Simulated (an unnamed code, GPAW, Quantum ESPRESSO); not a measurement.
# Monolayer MgTi2S4: surface electronic structure, part 4 of 6

Aim: the bands that angle-resolved photoemission would see on monolayer MgTi2S4, and the vacuum level.

unnamed code, Quantum ESPRESSO 7.5 and GPAW 26.7.0; DFT, PBEsol, plane-wave PAW, default files, scalar-relativistic (the session's first sound run).

So far, work function, upper face (eV): 5.78 in steps 3, 4 and 6.

## 7. Projected DOS and spectra

Level of this step: DFT, PBEsol, plane waves, ultrasoft GBRV pseudopotentials, scalar-relativistic (Quantum ESPRESSO).

projwfc.x splits the states by atom and shell, which the spectra need, since each shell has its own cross section.

Contents of projwfc.in:

```
&projwfc
  prefix = 'pes'
  outdir = './tmp'
  filpdos = 'pes'
  ngauss = 0
  degauss = 0.01102
  DeltaE = 0.05
  Emin = -28.31
  Emax = 13.69
/
```

On the command line:

```sh
$ OMP_NUM_THREADS=1 mpirun -n 8 projwfc.x -in projwfc.in > projwfc.out
```

What it wrote:

```text
[banner, memory and clock lines left out]
Program PROJWFC v.7.5 starts

          URL

     ./tmp/pes.save/

     IMPORTANT: XC functional enforced from input :
     Exchange-correlation= PBESOL
                           (   1   4  10   8   0   0   0)
     Any further DFT definition will be discarded
     Please, verify this is what you really want

     Check: negative core charge=   -0.000002

     negative rho (up, down):  5.318E-03 0.000E+00

     Gaussian broadening (read from input): ngauss,degauss=   0    0.011020

     Calling projwave ....
     one sub-group per band group will be used

     linear algebra parallelized on   4 procs

  Problem Sizes
  natomwfc =           41
  nx       =           21
  nbnd     =           37
  nkstot   =           19
  npwx     =          913
  nkb      =          127

     Atomic states used for projection
     (read from pseudopotential files):

     state #   1: atom   1 (S  ), wfc  1 (l=0 m= 1)
     state #   2: atom   1 (S  ), wfc  2 (l=1 m= 1)
     state #   3: atom   1 (S  ), wfc  2 (l=1 m= 2)
     state #   4: atom   1 (S  ), wfc  2 (l=1 m= 3)
     state #   5: atom   2 (Ti ), wfc  1 (l=0 m= 1)
     state #   6: atom   2 (Ti ), wfc  2 (l=1 m= 1)
     state #   7: atom   2 (Ti ), wfc  2 (l=1 m= 2)
     state #   8: atom   2 (Ti ), wfc  2 (l=1 m= 3)
     state #   9: atom   2 (Ti ), wfc  3 (l=0 m= 1)
     state #  10: atom   2 (Ti ), wfc  4 (l=2 m= 1)
     state #  11: atom   2 (Ti ), wfc  4 (l=2 m= 2)
     state #  12: atom   2 (Ti ), wfc  4 (l=2 m= 3)
     state #  13: atom   2 (Ti ), wfc  4 (l=2 m= 4)
     state #  14: atom   2 (Ti ), wfc  4 (l=2 m= 5)
     state #  15: atom   3 (S  ), wfc  1 (l=0 m= 1)
     state #  16: atom   3 (S  ), wfc  2 (l=1 m= 1)
     state #  17: atom   3 (S  ), wfc  2 (l=1 m= 2)
     state #  18: atom   3 (S  ), wfc  2 (l=1 m= 3)
     state #  19: atom   4 (Mg ), wfc  1 (l=0 m= 1)
     state #  20: atom   4 (Mg ), wfc  2 (l=1 m= 1)
     state #  21: atom   4 (Mg ), wfc  2 (l=1 m= 2)
     state #  22: atom   4 (Mg ), wfc  2 (l=1 m= 3)
     state #  23: atom   4 (Mg ), wfc  3 (l=0 m= 1)
     state #  24: atom   5 (S  ), wfc  1 (l=0 m= 1)
     state #  25: atom   5 (S  ), wfc  2 (l=1 m= 1)
     state #  26: atom   5 (S  ), wfc  2 (l=1 m= 2)
     state #  27: atom   5 (S  ), wfc  2 (l=1 m= 3)
     state #  28: atom   6 (Ti ), wfc  1 (l=0 m= 1)
     state #  29: atom   6 (Ti ), wfc  2 (l=1 m= 1)
     state #  30: atom   6 (Ti ), wfc  2 (l=1 m= 2)
     state #  31: atom   6 (Ti ), wfc  2 (l=1 m= 3)
     state #  32: atom   6 (Ti ), wfc  3 (l=0 m= 1)
     state #  33: atom   6 (Ti ), wfc  4 (l=2 m= 1)
     state #  34: atom   6 (Ti ), wfc  4 (l=2 m= 2)
     state #  35: atom   6 (Ti ), wfc  4 (l=2 m= 3)
     state #  36: atom   6 (Ti ), wfc  4 (l=2 m= 4)
     state #  37: atom   6 (Ti ), wfc  4 (l=2 m= 5)
     state #  38: atom   7 (S  ), wfc  1 (l=0 m= 1)
     state #  39: atom   7 (S  ), wfc  2 (l=1 m= 1)
     state #  40: atom   7 (S  ), wfc  2 (l=1 m= 2)
     state #  41: atom   7 (S  ), wfc  2 (l=1 m= 3)

 k =   0.0000000000  0.0000000000  0.0000000000
==== e(   1) =   -74.61369 eV ====
     psi = 0.992*[#  19]+0.003*[#  16]+0.003*[#  25]+0.001*[#  23]
    |psi|^2 = 1.000
==== e(   2) =   -55.43536 eV ====
     psi = 0.490*[#   5]+0.490*[#  28]+0.004*[#   2]+0.004*[#  39]+0.003*[#  16]
          +0.003*[#  25]+0.001*[#   9]+0.001*[#  32]+0.001*[#   1]+0.001*[#  23]
          +0.001*[#  38]
    |psi|^2 = 1.000
==== e(   3) =   -55.43536 eV ====
     psi = 0.490*[#   5]+0.490*[#  28]+0.004*[#   2]+0.004*[#  39]+0.003*[#  16]
          +0.003*[#  25]+0.001*[#   9]+0.001*[#  32]+0.001*[#  23]+0.001*[#   1]
          +0.001*[#  38]
    |psi|^2 = 1.000
==== e(   4) =   -41.58100 eV ====
     psi = 0.998*[#  20]
    |psi|^2 = 1.000
==== e(   5) =   -41.57482 eV ====
     psi = 0.500*[#  21]+0.500*[#  22]
    |psi|^2 = 1.000
==== e(   6) =   -41.57482 eV ====
     psi = 0.500*[#  21]+0.500*[#  22]
    |psi|^2 = 1.000
==== e(   7) =   -31.84056 eV ====
     psi = 0.494*[#   6]+0.494*[#  29]+0.002*[#   1]+0.002*[#  38]+0.002*[#  23]
          +0.001*[#  15]+0.001*[#  16]+0.001*[#  24]+0.001*[#  25]
    |psi|^2 = 0.999
==== e(   8) =   -31.84050 eV ====
     psi = 0.494*[#   6]+0.494*[#  29]+0.002*[#   1]+0.002*[#  38]+0.002*[#  15]
          +0.002*[#  24]
    |psi|^2 = 0.999
==== e(   9) =   -31.74097 eV ====
     psi = 0.249*[#   7]+0.249*[#   8]+0.249*[#  30]+0.249*[#  31]
    |psi|^2 = 0.999
==== e(  10) =   -31.74097 eV ====
     psi = 0.249*[#   7]+0.249*[#   8]+0.249*[#  30]+0.249*[#  31]
    |psi|^2 = 0.999
==== e(  11) =   -31.74097 eV ====
     psi = 0.249*[#   7]+0.249*[#   8]+0.249*[#  30]+0.249*[#  31]
    |psi|^2 = 0.999
==== e(  12) =   -31.74097 eV ====
     psi = 0.249*[#   7]+0.249*[#   8]+0.249*[#  30]+0.249*[#  31]
    |psi|^2 = 0.999
==== e(  13) =   -13.49247 eV ====
     psi = 0.286*[#  15]+0.286*[#  24]+0.255*[#  23]+0.067*[#   9]+0.067*[#  32]
          +0.011*[#   1]+0.011*[#  38]+0.002*[#   2]+0.002*[#   5]+0.002*[#  28]
          +0.002*[#  39]+0.002*[#  19]
    |psi|^2 = 0.999
==== e(  14) =   -12.92458 eV ====
     psi = 0.351*[#  15]+0.351*[#  24]+0.112*[#   9]+0.112*[#  32]+0.027*[#   1]
          +0.027*[#  38]+0.004*[#   2]+0.004*[#  39]+0.003*[#   5]+0.003*[#  28]
          +0.001*[#  16]+0.001*[#  25]
    |psi|^2 = 0.997
==== e(  15) =   -11.27691 eV ====
     psi = 0.374*[#   1]+0.374*[#  38]+0.070*[#   9]+0.070*[#  32]+0.035*[#  23]
          +0.025*[#  15]+0.025*[#  24]+0.008*[#  16]+0.008*[#  25]+0.003*[#   6]
          +0.003*[#  29]+0.002*[#   5]+0.002*[#  28]
    |psi|^2 = 0.998
==== e(  16) =   -11.14903 eV ====
     psi = 0.370*[#   1]+0.370*[#  38]+0.081*[#  15]+0.081*[#  24]+0.039*[#   9]
          +0.039*[#  32]+0.003*[#  16]+0.003*[#  25]+0.003*[#   6]+0.003*[#  29]
          +0.001*[#   5]+0.001*[#  28]
    |psi|^2 = 0.995
[...]
psi = 0.297*[#  16]+0.297*[#  25]+0.107*[#  23]+0.050*[#   2]+0.050*[#  39]
          +0.033*[#   1]+0.033*[#  38]+0.027*[#   9]+0.027*[#  32]+0.016*[#  10]
          +0.016*[#  33]+0.013*[#  15]+0.013*[#  24]+0.004*[#  19]+0.003*[#   5]
          +0.003*[#  28]
[...]
psi = 0.223*[#  16]+0.223*[#  25]+0.148*[#   2]+0.148*[#  39]+0.054*[#  10]
          +0.054*[#  33]+0.026*[#   1]+0.026*[#  38]+0.022*[#   9]+0.022*[#  32]
          +0.011*[#  15]+0.011*[#  24]+0.005*[#   5]+0.005*[#  28]
[...]
psi = 0.299*[#   2]+0.299*[#  39]+0.081*[#  10]+0.081*[#  33]+0.050*[#  16]
          +0.050*[#  25]+0.037*[#  23]+0.028*[#  15]+0.028*[#  24]+0.003*[#   9]
          +0.003*[#  32]+0.002*[#   1]+0.002*[#  38]+0.001*[#   5]+0.001*[#  28]

[...]
+0.002*[#  11]+0.002*[#  12]+0.002*[#  34]+0.002*[#  35]
[...]
+0.002*[#  35]+0.001*[#  15]+0.001*[#  24]
[...]
+0.002*[#  16]+0.002*[#  24]+0.002*[#  25]+0.002*[#  38]
[...]
+0.003*[#  16]+0.003*[#  25]+0.003*[#   1]+0.003*[#  38]
[...]
+0.002*[#  18]+0.002*[#  26]+0.002*[#  27]
[...]
k =   0.0000000000  0.3849001795  0.0000000000
[...]
psi = 0.994*[#  19]+0.001*[#  16]+0.001*[#  25]
[...]
psi = 0.498*[#  21]+0.498*[#  22]+0.001*[#  20]
[...]
psi = 0.997*[#  20]
[...]
psi = 0.500*[#  21]+0.500*[#  22]
[...]
+0.001*[#   2]+0.001*[#  39]+0.001*[#   6]+0.001*[#  29]
[...]
+0.009*[#  15]+0.009*[#  24]+0.003*[#   5]+0.003*[#  28]
[...]
+0.004*[#  33]+0.002*[#   6]+0.002*[#  29]
[...]
+0.002*[#  24]+0.001*[#   1]+0.001*[#  38]
[...]
k =   0.0000000000  0.4811252244  0.0000000000
[...]
psi = 0.498*[#  21]+0.498*[#  22]
[...]
psi = 0.998*[#  20]
[...]
psi = 0.500*[#  21]+0.500*[#  22]
[...]
+0.001*[#  37]+0.001*[#   5]+0.001*[#  28]
[...]
+0.007*[#  24]+0.004*[#   9]+0.004*[#  32]
[...]
k =   0.0000000000 -0.5773502693  0.0000000000
[...]
psi = 0.498*[#  21]+0.498*[#  22]
[...]
psi = 0.998*[#  20]
[...]
psi = 0.500*[#  21]+0.500*[#  22]
[...]
k =   0.0833333333  0.1443375673  0.0000000000
[...]
psi = 0.993*[#  19]+0.002*[#  16]+0.002*[#  25]
[...]
psi = 0.998*[#  20]
[...]
psi = 0.500*[#  21]+0.500*[#  22]
[...]
psi = 0.500*[#  21]+0.500*[#  22]
[...]
k =   0.0833333333  0.2405626122  0.0000000000
[...]
psi = 0.993*[#  19]+0.002*[#  16]+0.002*[#  25]
[...]
+0.002*[#  25]
[...]
+0.002*[#  25]
[...]
psi = 0.989*[#  20]+0.005*[#  21]+0.005*[#  22]
[...]
psi = 0.494*[#  21]+0.494*[#  22]+0.010*[#  20]
[...]
psi = 0.500*[#  21]+0.500*[#  22]
[...]
psi = 0.247*[#   7]+0.247*[#   8]+0.247*[#  30]+0.247*[#  31]
[...]
psi = 0.247*[#   7]+0.247*[#   8]+0.247*[#  30]+0.247*[#  31]
[...]
psi = 0.249*[#   7]+0.249*[#   8]+0.249*[#  30]+0.249*[#  31]
[...]
psi = 0.249*[#   7]+0.249*[#   8]+0.249*[#  30]+0.249*[#  31]
[...]
psi = 0.325*[#  15]+0.325*[#  24]+0.192*[#  23]+
[... cut ...]
 37]+0.062*[#  11]+0.062*[#  12]+0.062*[#  34]
[...]
+0.001*[#  25]
[...]
+0.003*[#  32]+0.002*[#  16]+0.002*[#  25]
[...]
+0.001*[#  38]
[...]
+0.001*[#  17]+0.001*[#  18]+0.001*[#  26]+0.001*[#  27]
[...]
+0.004*[#  17]+0.004*[#  18]+0.004*[#  26]+0.004*[#  27]
[...]
k =   0.1666666667  0.2886751346  0.0000000000
[...]
psi = 0.994*[#  19]+0.001*[#  16]+0.001*[#  25]
[...]
psi = 0.499*[#  21]+0.499*[#  22]
[...]
psi = 0.997*[#  20]
[...]
psi = 0.499*[#  21]+0.499*[#  22]+0.002*[#  20]
[...]
+0.009*[#  31]+0.001*[#   1]+0.001*[#  38]
[...]
+0.009*[#  31]+0.001*[#   1]+0.001*[#  38]
[...]
psi = 0.248*[#   7]+0.248*[#   8]+0.248*[#  30]+0.248*[#  31]
[...]
psi = 0.248*[#   7]+0.248*[#   8]+0.248*[#  30]+0.248*[#  31]
[...]
+0.001*[#  37]
[...]
+0.002*[#  19]
[...]
+0.002*[#  35]+0.002*[#   5]+0.002*[#  28]
[...]
+0.005*[#  34]+0.005*[#  35]+0.002*[#   5]+0.002*[#  28]
[...]
+0.001*[#   7]+0.001*[#   8]+0.001*[#  30]+0.001*[#  31]
[...]
+0.005*[#  16]+0.005*[#  25]+0.002*[#   2]+0.002*[#  39]
[...]
+0.002*[#  23]+0.001*[#  10]+0.001*[#  33]
[...]
+0.001*[#  15]+0.001*[#  24]
[...]
+0.005*[#  26]+0.005*[#  27]
[...]
+0.002*[#  29]
[...]
+0.004*[#   1]+0.004*[#  38]
[...]
+0.001*[#   9]+0.001*[#  32]
[...]
+0.001*[#  15]+0.001*[#  24]
[...]
+0.002*[#  38]+0.001*[#  16]+0.001*[#  25]
[...]
+0.003*[#   1]+0.003*[#  38]+0.001*[#  15]+0.001*[#  24]
[...]
+0.002*[#  15]+0.002*[#  24]+0.001*[#  16]+0.001*[#  25]
[...]
+0.001*[#  27]+0.001*[#  32]
[...]
k =   0.1666666667  0.3849001795  0.0000000000
[...]
psi = 0.993*[#  19]
[...]
+0.002*[#  41]+0.001*[#   2]+0.001*[#  39]
[...]
psi = 0.492*[#   5]+0.492*[#  28]+0.002*[#   3]+0.002*[#   4]+0.002*[#  40]
          +0.002*[#  41]+0.001*[#   2]+0.001*[#  39]
[...]
psi = 0.499*[#  21]+0.499*[#  22]
[...]
psi = 0.983*[#  20]+0.008*[#  21]+0.008*[#  22]
[...]
psi = 0.492*[#  21]+0.492*[#  22]+0.015*[#  20]
[...]
psi = 0.245*[#   7]+0.245*[#   8]+0.245*[#  30]+0.245*[#  31]+0.003*[#   6]
[...]
+0.001*[#  16]+0.001*[#  25]
    |psi|^2 = 0.999
==== e(   8) =   -31.83819 eV ====
     psi = 0.245*[#   7]+0.245*[#   8]+0.245*[#  30]+0.245*[#  31]+0.003*[#   6]
[...]
+0.001*[#  16]+0.001*[#  25]
    |psi|^2 = 0.999
==== e(   9) =   -31.81888 eV ====
     psi = 0.492*[#   6]+0.492*[#  29]+0.001*[#   7]+0.001*[#   8]+0.001*[#  30]
[...]
|psi|^2 = 0.999
==== e(  10) =   -31.81886 eV ====
     psi = 0.492*[#   6]+0.492*[#  29]+0.001*[#   7]+0.001*[#   8]+0.001*[#  30]
[...]
|psi|^2 = 0.999
==== e(  11) =   -31.77729 eV ====
     psi = 0.248*[#   7]+0.248*[#   8]+0.248*[#  30]+0.248*[#  31]
    |psi|^2 = 0.999
==== e(  12) =   -31.77729 eV ====
     psi = 0.248*[#   7]+0.248*[#   8]+0.248*[#  30]+0.248*[#  31]
    |psi|^2 = 0.999
==== e(  13) =   -12.37015 eV ====
     psi = 0.391*[#  15]+0.391*[#  24]+0.094*[#  23]+0.026*[#   9]+0.026*[#  32]
[...]
+0.004*[#  27]+0.003*[#   2]+0.003*[#  39]+0.002*[#  11]+0.002*[#  12]
          +0.002*[#  13]+0.002*[#  14]+0.002*[#  34]+0.002*[#  35]+0.002*[#  36]
          +0.002*[#  37]
    |psi|^2 = 0.997
==== e(  14) =   -12.03018 eV ====
     psi = 0.422*[#  15]+0.422*[#  24]+0.032*[#   9]+0.032*[#  32]+0.023*[#   1]
          +0.023*[#  38]+0.004*[#   2]+0.004*[#  39]+0.002*[#  17]+0.002*[#  18]
          +0.002*[#  26]+0.002*[#  27]+0.002*[#  13]+0.002*[#  14]+0.002*[#  36]
          +0.002*[#  37]+0.002*[#  11]+0.002*[#  12]+0.002*[#  34]+0.002*[#  35]
          +0.001*[#   7]+0.001*[#   8]+0.001*[#  30]+0.001*[#  31]
    |psi|^2 = 0.997
==== e(  15) =   -10.54045 eV ====
     psi = 0.419*[#   1]+0.419*[#  38]+0.021*[#   9]+0.021*[#  32]+0.017*[#  15]
          +0.017*[#  24]+0.007*[#  11]+0.007*[#  12]+0.007*[#  34]+0.007*[#  35]
          +0.007*[#  16]+0.007*[#  25]+0.006*[#  23]+0.003*[#   3]+0.003*[#   4]
          +0.003*[#  13]+0.003*[#  14]+0.003*[#  36]+0.003*[#  37]+0.003*[#  40]
          +
```

Numbers from this step:

| Property | Result |
| --- | --- |
| share of occupied states in no projected shell | 0.021 of the occupied states in the window |
| DOS at the Fermi level | 7.416 states/eV/cell |

The DOS has structure finer than the step of the table below, so its rows give means over 0.5 eV, whole bins alone (the curve runs from -17.0 to 2.27 eV). Peaks (eV: height): total -12.13: 6.37, -1.93: 9.97, -0.03: 8.04, 1.57: 11.6; S 3p -6.53: 3.72, -5.33: 3.95, -4.73: 5.10, -1.93: 7.47; Ti 3d -2.03: 2.06, -0.03: 5.87, 1.57: 9.67; S 3s -13.63: 4.39, -12.13: 5.72; Ti 4s -14.43: 0.238, -12.63: 0.203, -5.33: 0.279, -4.63: 0.238.

* holds the states left over by the projection beside any projected weight of its own, shared among the starred shells. The DOS by E, zero at the Fermi level; means over each step; 7 of 8 lines; values in states/eV/cell:

```csv
E (eV),total,S 3p,Ti 3d,S 3s,Ti 4s,Ti 4p*,Mg 3s
-16.0,0,0,0,0,0,0,0
-15.5,0.0318,2.6e-4,2.3e-5,0.0192,0.00428,7.1e-5,0.00793
-15.0,0.613,0.00846,0.00162,0.390,0.0758,0.00171,0.135
-14.5,1.51,0.0307,0.00924,1.12,0.196,0.00489,0.143
-14.0,2.76,0.0568,0.0387,2.34,0.201,0.0116,0.100
-13.5,3.05,0.0419,0.0628,2.80,0.0806,0.0139,0.0339
-13.0,0.742,0.0151,0.00671,0.625,0.0754,0.00436,0.0129
-12.5,3.03,0.0797,0.0852,2.63,0.191,0.0172,0.0193
-12.0,4.21,0.0901,0.209,3.79,0.0865,0.0213,0.00609
-11.5,0.0596,0.00113,0.00331,0.0542,4.4e-4,4.0e-4,3.0e-5
-11.0,0,0,0,0,0,0,0
-10.5,0,0,0,0,0,0,0
-10.0,0,0,0,0,0,0,0
-9.5,0,0,0,0,0,0,0
-9.0,0,0,0,0,0,0,0
-8.5,0,0,0,0,0,0,0
-8.0,0,0,0,0,0,0,0
-7.5,0.00443,0.00330,1.1e-4,8.7e-5,3.0e-4,2.2e-5,6.1e-4
-7.0,1.08,0.800,0.0368,0.0415,0.0605,0.00657,0.133
-6.5,3.91,3.02,0.212,0.136,0.131,0.0383,0.362
-6.0,1.48,1.25,0.0687,0.0283,0.0783,0.0235,0.0265
-5.5,2.77,2.22,0.222,0.0879,0.150,0.0495,0.0123
-5.0,3.99,3.18,0.393,0.151,0.163,0.0628,0.00858
-4.5,5.25,4.24,0.543,0.110,0.216,0.0741,0.0336
-4.0,5.09,4.22,0.540,0.0588,0.118,0.101,0.0173
-3.5,4.57,3.70,0.654,0.0418,0.0617,0.0691,0.0129
-3.0,5.05,3.92,0.882,0.0371,0.0784,0.0745,0.0239
-2.5,5.13,3.73,1.19,0.0293,0.0319,0.0921,0.0194
-2.0,8.40,6.16,1.82,0.119,0.0579,0.141,0.0418
-1.5,1.29,1.02,0.216,0.0143,0.0112,0.0209,0.00140
-1.0,7.5e-5,6.2e-5,1.1e-5,0,3.1e-7,1.3e-6,0
-0.5,0.561,0.0871,0.383,0.00159,0.00584,0.0541,0.00263
0.0,5.55,0.709,4.04,0.0220,0.0464,0.465,0.0388
0.5,1.49,0.244,1.09,0.0166,0.00549,0.0806,0.00744
1.0,3.85,0.343,2.85,0.0871,0.0315,0.178,0.266
1.5,9.52,0.816,7.79,0.0587,0.0617,0.388,0.210
2.0,4.38,0.425,3.45,0.0560,0.0381,0.262,0.0267
```

This run's widths, added to any smearing of the DOS itself: Gaussian 0.1 eV, Lorentzian 0.05 eV. The intensity by binding energy, zero at the Fermi level; values in % of the maximum within 13 eV:

```csv
binding energy (eV),21.2 eV,60 eV,1486.7 eV,5414.7 eV,5950 eV
-1,0.210,0.296,0.0530,0.0200,0.0191
0,31.4,60.6,4.93,1.26,1.18
1,0.929,1.06,0.245,0.0805,0.0755
2,97.3,97.6,26.3,8.32,7.77
3,48.6,42.9,14.4,4.50,4.18
4,47.4,37.9,14.8,4.90,4.58
5,23.2,16.4,10.8,5.33,5.15
6,8.19,3.22,4.19,1.91,1.83
7,5.35,2.44,3.38,1.95,1.90
8,0.151,0.130,0.110,0.0762,0.0751
9,0.0772,0.107,0.100,0.0859,0.0855
10,0.0497,0.143,0.156,0.150,0.150
11,0.0354,0.395,0.451,0.454,0.454
12,-,79.7,85.0,84.9,84.9
13,-,8.31,10.4,10.7,10.8
14,-,6.06,33.8,40.3,40.6
15,-,1.13,7.04,8.38,8.43
16,-,0.0663,0.165,0.187,0.187
17,-,0.0388,0.0755,0.0827,0.0830
```

Spectra as before, but with a recipe of its own (widths, and in some runs the light), which changes peak heights and what is resolved: Gaussian 0.1 eV, Lorentzian 0.05 eV plus 0 times the binding energy, linear light, analyser at 10°, emission 75° from the normal, Fermi edge at 77 K; some photon energies differ too.

(Continued in part 5 of 6.)

[Logs are printed without paths, hosts, clocks, repeated set-up lines and the standing remarks that a program may print on its own settings, such as how far it seeks lower states.]

[Hosts, paths, dates, database ids (printed as entryN), source tags and the programs' standing remarks are cut or masked in the printed files.]

[Maps of the electrostatic potential energy from the unnamed code leave out the sawtooth potential of an applied field or a dipole correction, so their vacuum need not be flat; work functions include it.]
